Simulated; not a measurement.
**The vacancy V_O (site 2) in Li2TeO3 (C2/m) at charge +1**

How does the lattice of Li2TeO3 (C2/m) respond to V_O (site 2) at charge +1, and which states lie at the filling edge? The model is a cell of 48 host atoms with 1 O taken out.

Main program and level: unnamed code; plane-wave PAW DFT, PBEsol; relaxation and single points of a defect supercell at fixed charge in a uniform background.

### Step 1. The structure

The cell holds 47 atoms: 16 Li, 8 Te and 23 O. Its edges and angles: a = 10.792 Å, b = 10.792 Å, c = 12.982 Å, α = 92.3°, β = 92.3°, γ = 123.5°. It derives from Li2TeO3 (space group C2/m). Vacuum lies along c. Nearest the centre at fractional (0.337, 0.488, 0.084): Te5 at 1.87 Å, Li12 at 1.93 Å, Li37 at 1.96 Å, Li4 at 2.00 Å, O9 at 2.86 Å, O8 at 2.88 Å, O47 at 2.94 Å, O21 at 2.95 Å. The cell carries charge +1.

Structure file:

```xyz
47
Lattice="5.1068 -9.5070 -0.0056 5.1068 9.5070 -0.0056 -1.0817 0.0000 12.9371" Properties=species:S:1:pos:R:3
Li    0.9685   -1.4951    0.9079
Li    0.9685    1.4951    0.9079
Li    3.0566   -1.4951   12.0236
Li    3.0566    1.4951   12.0236
Te    3.5622    0.0000    2.1586
Te    0.4629    0.0000   10.7729
O     2.2937    0.0000   11.1209
O     1.7314    0.0000    1.8107
O     4.1233   -1.4306    1.0863
O    -0.0982   -1.4306   11.8453
O    -0.0982    1.4306   11.8453
Li    3.5219    3.2583    0.9051
Li    3.5219    6.2486    0.9051
Li    5.6099    3.2583   12.0208
Li    5.6099    6.2486   12.0208
Te    6.1155    4.7535    2.1558
Te    3.0163    4.7535   10.7701
O     4.8471    4.7535   11.1181
O     4.2848    4.7535    1.8079
O     6.6766    3.3229    1.0835
O     2.4552    3.3229   11.8425
O     6.6766    6.1841    1.0835
O     2.4552    6.1841   11.8425
Li    3.5219   -6.2486    0.9051
Li    3.5219   -3.2583    0.9051
Li    5.6099   -6.2486   12.0208
Li    5.6099   -3.2583   12.0208
Te    6.1155   -4.7535    2.1558
Te    3.0163   -4.7535   10.7701
O     4.8471   -4.7535   11.1181
O     4.2848   -4.7535    1.8079
O     6.6766   -6.1841    1.0835
O     2.4552   -6.1841   11.8425
O     6.6766   -3.3229    1.0835
O     2.4552   -3.3229   11.8425
Li    6.0753   -1.4951    0.9023
Li    6.0753    1.4951    0.9023
Li    8.1633   -1.4951   12.0181
Li    8.1633    1.4951   12.0181
Te    8.6689    0.0000    2.1530
Te    5.5697    0.0000   10.7673
O     7.4004    0.0000   11.1153
O     6.8382    0.0000    1.8051
O     9.2300   -1.4306    1.0807
O     5.0086   -1.4306   11.8397
O     9.2300    1.4306    1.0807
O     5.0086    1.4306   11.8397
```

The host's dielectric constants go in as inputs: principal values (1.60, 2.10, 2.36) for the electrons alone, principal values (1.80, 3.21, 4.27) with the ions, computed on the host (DFPT, PBEsol, on the LDA cell), and a cell off the functional's own equilibrium shifts the ionic part.

The cell's shortest repeat is 10.2 Å.

The run is spin-polarised, with the moment locked to 1 μB.

### Step 2. Relaxing the atoms, PBEsol

Each atom starts 0.05 Å or so off its site in a random direction. Forces are taken at the zone centre alone. The cell holds 1 electron fewer than the neutral one, with a uniform background that keeps it neutral on the whole. The electron count is odd, so at least one spin is unpaired; this run locks the moment at 1 μB.

Contents of qp1_M1.relax_smeared/input.yaml:

```yaml
crystal:
  lattice:
    - [2.55337514, -4.75348594, -0.00279077]
    - [2.55337514, 4.75348594, -0.00279077]
    - [-1.08167048, 0.0, 12.9371178]
  atoms:
    - { symbol: Li, position: [0.36180761, 0.04727223, 0.07026597] }
    - { symbol: Li, position: [0.04727223, 0.36180761, 0.07026597] }
    - { symbol: Li, position: [0.95272777, 0.63819239, 0.92973403] }
    - { symbol: Li, position: [0.63819239, 0.95272777, 0.92973403] }
    - { symbol: Te, position: [0.73294871, 0.73294871, 0.16717189] }
    - { symbol: Te, position: [0.26705129, 0.26705129, 0.83282811] }
    - { symbol: O, position: [0.63127908, 0.63127908, 0.85988175] }
    - { symbol: O, position: [0.36872092, 0.36872092, 0.14011825] }
    - { symbol: O, position: [0.97575306, 0.67479885, 0.08431991] }
    - { symbol: O, position: [0.32520115, 0.02424694, 0.91568009] }
    - { symbol: O, position: [0.67479885, 0.97575306, 0.08431991] }
    - { symbol: O, position: [0.02424694, 0.32520115, 0.91568009] }
  supercell: [2, 2, 1]
  defects: [{ vacancy: 10 }]
total_charge: 1
basis:
  ecutwfc: 420
  xc_grid: 2
hamiltonian:
  xc: pbesol
kpoints:
  mp_grid: { grid: [1, 1, 1] }
magnetization:
  spin_polarized: true
  initial_magnetization: 1
  spin_locking: { lock_magnetization: hard }
scf:
  occupations: { method: fermi_dirac, width: 0.01 }
  max_iter: 100
output:
  forces: true
  charged_corrections:
    epsilon: [[2.36, 0.0, -0.04], [0.0, 2.1, 0.0], [-0.04, 0.0, 1.6]]
    static_epsilon: [[4.27, 0.0, -0.11], [0.0, 3.21, 0.0], [-0.11, 0.0, 1.8]]
relax:
  f_tol: 0.01
  max_steps: 80
  random_displacement: { amplitude: 0.05, seed: 7 }
checkpoint:
  write: "../qp1_M1.relax_smeared.run"
  compress: false
  write_wavefunctions: true
  write_every: 100000
```

Launch:

```console
dft run input.yaml --threads 4 --pin off --max-ram 7536MiB --backend cpu --events-out ev --progress --plain --runs-dir out
```

Numbers of over 12 decimals in the logs are rounded to 6 here.

Log:

```text
[... repeated set-up lines and file paths are left out, and long positions are rounded to six places ...]
Engine: dft, aarch64-unknown-linux-gnu
Pseudopotentials: kind: paw
Pseudopotential: Li, paw, valence charge 3, recommended cutoff 420 eV (normal), Li.paw
Pseudopotential: Te, paw, valence charge 16, recommended cutoff 420 eV (normal), Te.paw
Pseudopotential: O, paw, valence charge 6, recommended cutoff 420 eV (normal), O.paw
Functional definition: PBEsol
  exchange = pbesol_x
  correlation = pbesol_c
Crystal: 47 atoms, lattice volume = 1256.072 Å³
Basis set: ecut = 420 eV, 24525 PW (Γ), exchange–correlation on 150×150×180 points (8 copies of the dense FFT grid, shifted against one another)
Bands: 204, of which v1, the nominal top of the filled ones, is band 157 counted from 1 (156 counted from 0)
Symmetry: 1 space group operations
k-points: 1
Non-local potential: Li, projectors of the file, l = 0: 3, l = 1: 2, l = 2: 1
Non-local potential: Te, projectors of the file, l = 0: 2, l = 1: 2, l = 2: 2, l = 3: 2
Non-local potential: O, projectors of the file, l = 0: 2, l = 1: 2, l = 2: 1
PAW form: soft (Blöchl's): semilocal exchange-correlation on the pseudo side does not see the compensation charge
PAW frozen core: Te, regenerated for the run's functional, and the local potential with it (the file was generated under x = pbe(κ = 0.804, μ = 0.219515), c = pbe(β = 0.066725))
PAW frozen core: O, regenerated for the run's functional, and the local potential with it (the file was generated under x = pbe(κ = 0.804, μ = 0.219515), c = pbe(β = 0.066725))
PAW one-centre angular grid: Li, 110 points (default); XC on 64 Gauss nodes
PAW one-centre angular grid: Te, 590 points (default); XC on 64 Gauss nodes
PAW one-centre angular grid: O, 110 points (default); XC on 64 Gauss nodes
Initial density: superposition of atomic densities (neutral atoms scaled as one to the charged cell's electrons: chi_scale 0, normalization atom)
Starting moments: Σ|m| = 1 μB on 47 of 47 sites
Initial wavefunctions: pseudopotential atomic-orbital guess
Functional: x = pbesol(κ = 0.804, μ = 0.123457), c = pbesol(β = 0.046)
SCF iter   1: F=—  HF=-71444.504118 eV  |F-HF|=—  |Δ(HF+E_count)|=         —  Δρ=5.70e-2 (↑5.58e-2 ↓5.70e-2)  dr2=2.37e2  dr2_m=1.06e-1  M=1.000 μB ∫|m|=1.046 μB  β_m=0.30  ethr=3.10e-3  ⟨swp⟩=7.0  Hψ=1910  notcnv=0  defer=26
preconditioner: auto → Resta (q_TF=auto, 2.164 Å⁻¹)  ε∞=2.2  [insulator: Δε(μ)=2.346 eV  Ē_g=12.048 eV  σ=0.010 eV  W_gap=1.00  n_scr=216 (ndim 8)  ℏωp=13.0 eV  f_vac=0.445  D(μ)=0.00/eV (n_scr^D=0)  ε∞_Penn≈2.2  vacuum switching on, ρ_ref=1.1e-2 e/Å³]
spin=Collinear: Resta preconditioning applied to the charge; magnetization (m = ρ↑ − ρ↓) channel mixes plain (no charge-response kernel on spin).
SCF iter   2: F=—  HF=-71384.476134 eV  |F-HF|=—  |Δ(HF+E_count)|=    6.00e1  Δρ=1.78e-2 (↑1.73e-2 ↓1.78e-2)  dr2=2.89e1  dr2_m=8.16e-2  M=1.000 μB ∫|m|=1.046 μB  β_m=0.36  ethr=3.10e-3  ⟨swp⟩=3.0  Hψ=760  notcnv=0  defer=83
SCF iter   3: F=—  HF=-71377.448873 eV  |F-HF|=—  |Δ(HF+E_count)|=    7.03e0  Δρ=1.14e-2 (↑1.13e-2 ↓1.14e-2)  dr2=3.41e0  dr2_m=4.28e-2  M=1.000 μB ∫|m|=1.042 μB  β_m=0.56  ethr=3.10e-3  ⟨swp⟩=3.5  Hψ=632  notcnv=0  defer=83
SCF iter   4: F=—  HF=-71376.934355 eV  |F-HF|=—  |Δ(HF+E_count)|=   5.15e-1  Δρ=3.27e-3 (↑3.08e-3 ↓3.27e-3)  dr2=7.50e-1  dr2_m=4.90e-3  M=1.000 μB ∫|m|=1.055 μB  β_m=0.59  ethr=1.09e-3  ⟨swp⟩=3.5  Hψ=559  notcnv=0  defer=83
SCF iter   5: F=—  HF=-71376.899959 eV  |F-HF|=—  |Δ(HF+E_count)|=   3.44e-2  Δρ=2.14e-3 (↑1.84e-3 ↓2.14e-3)  dr2=2.05e-1  dr2_m=1.58e-3  M=1.000 μB ∫|m|=1.056 μB  β_m=0.49  ethr=2.39e-4  ⟨swp⟩=4.0  Hψ=555  notcnv=0  defer=83
SCF iter   6: F=—  HF=-71376.885862 eV  |F-HF|=—  |Δ(HF+E_count)|=   1.41e-2  Δρ=6.10e-4 (↑5.50e-4 ↓6.10e-4)  dr2=2.17e-2  dr2_m=1.36e-4  M=1.000 μB ∫|m|=1.059 μB  β_m=0.54  ethr=6.54e-5  ⟨swp⟩=3.0  Hψ=692  notcnv=0  defer=83
SCF iter   7: F=—  HF=-71376.887060 eV  |F-HF|=—  |Δ(HF+E_count)|=   1.20e-3  Δρ=3.27e-4 (↑2.84e-4 ↓3.27e-4)  dr2=4.52e-3  dr2_m=3.67e-5  M=1.000 μB ∫|m|=1.060 μB  β_m=0.47  ethr=6.93e-6  ⟨swp⟩=4.5  Hψ=554  notcnv=0  defer=83
SCF iter   8: F=—  HF=-71376.887536 eV  |F-HF|=—  |Δ(HF+E_count)|=   4.76e-4  Δρ=1.01e-4 (↑9.78e-5 ↓1.01e-4)  dr2=6.62e-4  dr2_m=4.87e-6  M=1.000 μB ∫|m|=1.061 μB  β_m=0.57  ethr=1.44e-6  ⟨swp⟩=3.0  Hψ=540  notcnv=0  defer=83
SCF iter   9: F=—  HF=-71376.888046 eV  |F-HF|=—  |Δ(HF+E_count)|=   5.10e-4  Δρ=4.61e-5 (↑4.61e-5 ↓4.44e-5)  dr2=9.28e-5  dr2_m=5.24e-7  M=1.000 μB ∫|m|=1.061 μB  β_m=0.49  ethr=2.12e-7  ⟨swp⟩=2.0  Hψ=527  notcnv=0  defer=83
SCF iter  10: F=—  HF=-71376.888057 eV  |F-HF|=—  |Δ(HF+E_count)|=   1.07e-5  Δρ=1.48e-5 (↑1.45e-5 ↓1.48e-5)  dr2=1.12e-5  dr2_m=1.46e-7  M=1.000 μB ∫|m|=1.061 μB  β_m=0.53  ethr=2.96e-8  ⟨swp⟩=2.0  Hψ=497  notcnv=0  defer=83
SCF iter  11: F=—  HF=-71376.888059 eV  |F-HF|=—  |Δ(HF+E_count)|=   2.07e-6  Δρ=6.89e-6 (↑6.74e-6 ↓6.89e-6)  dr2=1.55e-6  dr2_m=3.84e-8  M=1.000 μB ∫|m|=1.061 μB  β_m=0.60  ethr=7.99e-10  ⟨swp⟩=4.0  Hψ=1068  notcnv=0
SCF iter  12: F=-71376.888060 eV  HF=-71376.888060 eV  |F-HF|=5.08e-7  |Δ(HF+E_count)|=   9.87e-7  Δρ=4.64e-6 (↑4.64e-6 ↓4.45e-6)  dr2=8.90e-7  dr2_m=7.37e-9  M=1.000 μB ∫|m|=1.061 μB  ethr=4.95e-10  ⟨swp⟩=3.0  Hψ=930  notcnv=0
SCF 1 converged in 12 iterations: F = -71376.888060 eV  dr2 = 8.90e-7
  greatest PAW one-centre occupation: 1.000 electrons in one spin orbital (limit 2), on the Li atom at site 12 (counted from 0), in its partial waves of l = 0
relax step   1: F+E_penalty+E_count = -71376.88805954 eV  Δ(F+E_penalty+E_count) = +0.000e0 eV  max|allowed force component| = 2.072e0 eV/Å  Δτ_max = 0.0000 Å  (12 SCF iters, dr2 threshold 2.50e-6 eV, accepted)
[... the SCF cycles and remarks between the steps are left out from here to the last step ...]
relax step   2: F+E_penalty+E_count = -71377.88305704 eV  Δ(F+E_penalty+E_count) = -9.950e-1 eV  max|allowed force component| = 8.085e-1 eV/Å  Δτ_max = 0.1964 Å  (7 SCF iters, dr2 threshold 1.00e-4 eV, accepted)
relax step   3: F+E_penalty+E_count = -71378.12071796 eV  Δ(F+E_penalty+E_count) = -2.377e-1 eV  max|allowed force component| = 2.369e-1 eV/Å  Δτ_max = 0.2000 Å  (8 SCF iters, dr2 threshold 4.09e-5 eV, accepted)
relax step   4: F+E_penalty+E_count = -71378.20037620 eV  Δ(F+E_penalty+E_count) = -7.966e-2 eV  max|allowed force component| = 1.696e-1 eV/Å  Δτ_max = 0.1091 Å  (8 SCF iters, dr2 threshold 4.82e-6 eV, accepted)
relax step   5: F+E_penalty+E_count = -71378.22317764 eV  Δ(F+E_penalty+E_count) = -2.280e-2 eV  max|allowed force component| = 1.623e-1 eV/Å  Δτ_max = 0.2000 Å  (10 SCF iters, dr2 threshold 2.47e-6 eV, accepted)
relax step   6: F+E_penalty+E_count = -71378.22954219 eV  Δ(F+E_penalty+E_count) = -6.365e-3 eV  max|allowed force component| = 7.453e-2 eV/Å  Δτ_max = 0.0396 Å  (7 SCF iters, dr2 threshold 1.35e-5 eV, accepted)
relax step   7: F+E_penalty+E_count = -71378.23087879 eV  Δ(F+E_penalty+E_count) = -1.337e-3 eV  max|allowed force component| = 2.995e-2 eV/Å  Δτ_max = 0.0146 Å  (8 SCF iters, dr2 threshold 1.17e-6 eV, accepted)
relax step   8: F+E_penalty+E_count = -71378.23126293 eV  Δ(F+E_penalty+E_count) = -3.841e-4 eV  max|allowed force component| = 1.242e-2 eV/Å  Δτ_max = 0.0244 Å  (9 SCF iters, dr2 threshold 1.45e-7 eV, accepted)
SCF iter   1: F=—  HF=-71378.232036 eV  |F-HF|=—  |Δ(HF+E_count)|=         —  Δρ=3.26e-4 (↑3.26e-4 ↓2.82e-4)  dr2=2.76e-3  dr2_m=1.20e-4  M=1.000 μB ∫|m|=1.059 μB  β_m=0.30  ethr=8.74e-6  ⟨swp⟩=6.0  Hψ=1035  notcnv=0  defer=78
SCF iter   2: F=—  HF=-71378.231565 eV  |F-HF|=—  |Δ(HF+E_count)|=   4.71e-4  Δρ=2.21e-4 (↑2.21e-4 ↓1.88e-4)  dr2=1.09e-3  dr2_m=6.51e-5  M=1.000 μB ∫|m|=1.059 μB  β_m=0.50  ethr=8.83e-7  ⟨swp⟩=2.0  Hψ=518  notcnv=0  defer=78
SCF iter   3: F=—  HF=-71378.231394 eV  |F-HF|=—  |Δ(HF+E_count)|=   1.71e-4  Δρ=1.10e-4 (↑9.62e-5 ↓1.10e-4)  dr2=4.72e-4  dr2_m=1.02e-5  M=1.000 μB ∫|m|=1.059 μB  β_m=0.45  ethr=3.50e-7  ⟨swp⟩=2.0  Hψ=523  notcnv=0  defer=78
SCF iter   4: F=—  HF=-71378.231324 eV  |F-HF|=—  |Δ(HF+E_count)|=   6.99e-5  Δρ=3.02e-5 (↑2.34e-5 ↓3.02e-5)  dr2=2.07e-5  dr2_m=1.21e-6  M=1.000 μB ∫|m|=1.058 μB  β_m=0.50  ethr=1.51e-7  ⟨swp⟩=2.0  Hψ=522  notcnv=0  defer=78
SCF iter   5: F=—  HF=-71378.231590 eV  |F-HF|=—  |Δ(HF+E_count)|=   2.65e-4  Δρ=1.22e-5 (↑1.21e-5 ↓1.22e-5)  dr2=5.01e-6  dr2_m=1.89e-7  M=1.000 μB ∫|m|=1.058 μB  β_m=0.52  ethr=6.61e-9  ⟨swp⟩=2.0  Hψ=521  notcnv=0  defer=78
SCF iter   6: F=—  HF=-71378.231590 eV  |F-HF|=—  |Δ(HF+E_count)|=   5.43e-7  Δρ=3.20e-6 (↑3.20e-6 ↓2.88e-6)  dr2=2.71e-7  dr2_m=1.83e-8  M=1.000 μB ∫|m|=1.058 μB  β_m=0.56  ethr=1.60e-9  ⟨swp⟩=2.0  Hψ=521  notcnv=0  defer=78
iter 7 did not close the SCF: its close was put off for a magnetic moment that had not settled (scf_convergence_deferred on its scf_iter line)
SCF iter   7: F=-71378.231590 eV  HF=-71378.231590 eV  |F-HF|=3.67e-9  |Δ(HF+E_count)|=   1.11e-7  Δρ=1.62e-6 (↑1.58e-6 ↓1.62e-6)  dr2=7.15e-8  dr2_m=5.19e-9  M=1.000 μB ∫|m|=1.058 μB  β_m=0.59  ethr=3.19e-11  ⟨swp⟩=4.0  Hψ=1173  notcnv=0
iter 8 did not close the SCF: its close was put off for a magnetic moment that had not settled (scf_convergence_deferred on its scf_iter line)
SCF iter   8: F=-71378.231590 eV  HF=-71378.231590 eV  |F-HF|=1.09e-8  |Δ(HF+E_count)|=   2.89e-8  Δρ=7.96e-7 (↑7.00e-7 ↓7.96e-7)  dr2=2.20e-8  dr2_m=1.01e-9  M=1.000 μB ∫|m|=1.058 μB  β_m=0.57  ethr=2.29e-11  ⟨swp⟩=2.0  Hψ=1041  notcnv=0
SCF iter   9: F=-71378.231590 eV  HF=-71378.231590 eV  |F-HF|=2.91e-10  |Δ(HF+E_count)|=   2.43e-9  Δρ=2.03e-7 (↑1.82e-7 ↓2.03e-7)  dr2=1.34e-9  dr2_m=9.23e-11  M=1.000 μB ∫|m|=1.058 μB  ethr=7.02e-12  ⟨swp⟩=2.0  Hψ=980  notcnv=0
SCF 9 converged in 9 iterations: F = -71378.231590 eV  dr2 = 1.34e-9
relax step   9: F+E_penalty+E_count = -71378.23159036 eV  Δ(F+E_penalty+E_count) = -3.274e-4 eV  max|allowed force component| = 3.059e-3 eV/Å  Δτ_max = 0.0168 Å  (9 SCF iters, accepted)
NSCF: frozen V_eff on 1 k-points
the band table was solved once a step of the walk had ended and its energy, with any forces and stress, was formed, with the checks that follow a solve (1866 applications of the Hamiltonian). They found nothing against the state; [...]
SCF converged after 9 iterations
Stability checked in part: among states of this total moment the steps that led to this state did not find it unstable. No probe was made; neither looks for a lower state of another moment (fixed_total_moment; see scf.lower_state_search)
Magnetization: 1.0000 μB (157.0000 up, 156.0000 down)
Absolute magnetization: 1.0631 μB (∫|ρ↑−ρ↓|, with the PAW one-centre terms)
Spin contamination: 0.0020 ħ² per cell (⟨S²⟩ above its minimum at these occupations)
Per-site moments (μB) at R_I (Å): [(-1.8822579280999674e-5, 0.795219), (0.00167873, 0.797237), (0.00120507, 0.784621), [... 44 left out ...]
Free energy (F): -71378.231590 eV
Harris-Foulkes:  -71378.231590 eV  (|F-HF|=2.91e-10)
Internal energy: -71378.231590 eV  (E = F + TS)
E sigma→0 (E₀):  -71378.231590 eV
Fermi energy:    0.355248 (↑ 1.454367, ↓ -0.050511) eV
--- Per-component energies (eV) ---
  E_band       = -5753.508202
  E_kinetic    = 5835.406124
  E_local      = -80526.514576  (includes V_loc(G=0)·N_el)
  E_nonlocal   = -1873.854796
  E_hartree    = 39038.805958
  E_xc         = -2827.860700
  E_vxc        = -3197.424705  (∫ρ·V_xc dr)
  E_paw        = -40509.166706  (= ΣΔE_a)
  E_vpaw       = -4068.784872  (= ΣTr[D̂ρ^β])
  E_aug_tail   = 0.054709  (compensation charges beyond the density's cutoff)
  E_ewald      = 9481.088253
  E_core_change = 3.810143  (= ΣΔE_core)
  E_smearing   = -0.000000  (= −TS)
  E_closure    = -0.000000  (closes the sum)
  E_deformation_potential = 6.814598  (in the stress; not in F)
  Σ components = -71378.231590   (vs F -71378.231590, Δ=0.00e0)
--- Forces (eV/Å), atoms counted from 1 ---
  atom   1  Li     0.00127367     0.00088776     0.00125932
  atom   2  Li     0.00114477    -0.00006357    -0.00066907
  [... 1 atom left out ...]
  atom   4  Li     0.00081577    -0.00015279     0.00038699
  atom   5  Te    -0.00119652    -0.00152289    -0.00088327
  [... 2 atoms left out ...]
  atom   8  O      0.00033004     0.00002648     0.00027719
  atom   9  O      0.00008344     0.00305912     0.00075929
  [... 2 atoms left out ...]
  atom  12  Li     0.00070635     0.00014735    -0.00025092
  [... 8 atoms left out ...]
  atom  21  O     -0.00055779    -0.00082744     0.00071456
  [... 15 atoms left out ...]
  atom  37  Li     0.00067334     0.00041593     0.00011414
  [... 5 atoms left out ...]
  atom  43  O      0.00062238    -0.00033479     0.00176266
  [... 3 atoms left out ...]
  atom  47  O     -0.00016035     0.00155906    -0.00187706
  max |Σ_I F_I| component: 1.26e-5 eV/Å
--- Charged-cell corrections in eV (Makov–Payne, q = +1.000 e, ε = [[4.270, 0.000, -0.110], [0.000, 3.210, 0.000], [-0.110, 0.000, 1.800]]) ---
  F (periodic)     = -71378.231590  (uncorrected; the corrections below are reported, never added to it)
  E_corr1          = +0.548016  (monopole, q²α_M/2ε̄L, of the cell on which ε is isotropic)
  F Makov-Payne    = -71377.683574  (F + E_corr1; no measured alignment; for a localised charge, not one spread in a band: unchecked)
  no potential alignment in this run, which stands beside a crystal: run the host's input off dft write-host-input, and read the two finished runs by dft place-levels (neither reads a slab, a wire or a sheet, whose cell leaves a vacuum)
--- Band table (eV) ---
  k-point 0 ↑: bands = ["-43.0814", "-43.0525", "-42.9740", "-42.6738", [... 196 left out ...] "8.0530", "8.2087", "8.2193", "8.3628"]
  k-point 0 ↓: bands = ["-43.0803", "-43.0515", "-42.9737", "-42.6710", [... 196 left out ...] "8.0727", "8.2337", "8.2880", "8.3793"]
--- Relaxed structure (9 steps of the walk, 9 accepted, 0 SCFs on fresh bases) ---
  F+E_penalty+E_count = -71378.23159036 eV   max|allowed force component| = 3.059e-3 eV/Å
  atoms:
    - { symbol: Li, position: [0.184329, 0.022218, 0.074594] }
    - { symbol: Li, position: [0.017420, 0.175127, 0.069877] }
    [... 1 atom left out ...]
    - { symbol: Li, position: [0.314483, 0.483721, 0.889670] }
    - { symbol: Te, position: [0.369567, 0.367255, 0.169464] }
    [... 2 atoms left out ...]
    - { symbol: O, position: [0.186092, 0.187331, 0.140503] }
    - { symbol: O, position: [0.491870, 0.339012, 0.087887] }
    [... 2 atoms left out ...]
    - { symbol: Li, position: [0.156999, 0.533019, 0.053011] }
    [... 8 atoms left out ...]
    - { symbol: O, position: [0.160064, 0.510629, 0.906822] }
    [... 15 atoms left out ...]
    - { symbol: Li, position: [0.565015, 0.717525, 0.058103] }
    [... 5 atoms left out ...]
    - { symbol: O, position: [0.684294, 0.681479, 0.141869] }
    [... 3 atoms left out ...]
    - { symbol: O, position: [0.510883, 0.657441, 0.912950] }
```

Wall time 2.1 min (4 threads of Arm Neoverse V1, shared host); peak memory 1.8 GiB.

(Continued in part 2 of 2.)

[Logs are printed without paths, hosts, clocks, repeated set-up lines and the standing remarks that a program may print on its own settings, such as how far it seeks lower states.]

[Hosts, paths, dates, database ids (printed as entryN), source tags and the programs' standing remarks are cut or masked in the printed files.]

[A defect's name tells the site on which it was built; relaxed atoms can leave that site.]

[For some hosts the program warned that the k-mesh of the response run may be too coarse for force constants and the static dielectric constant; such warnings are not shown here.]
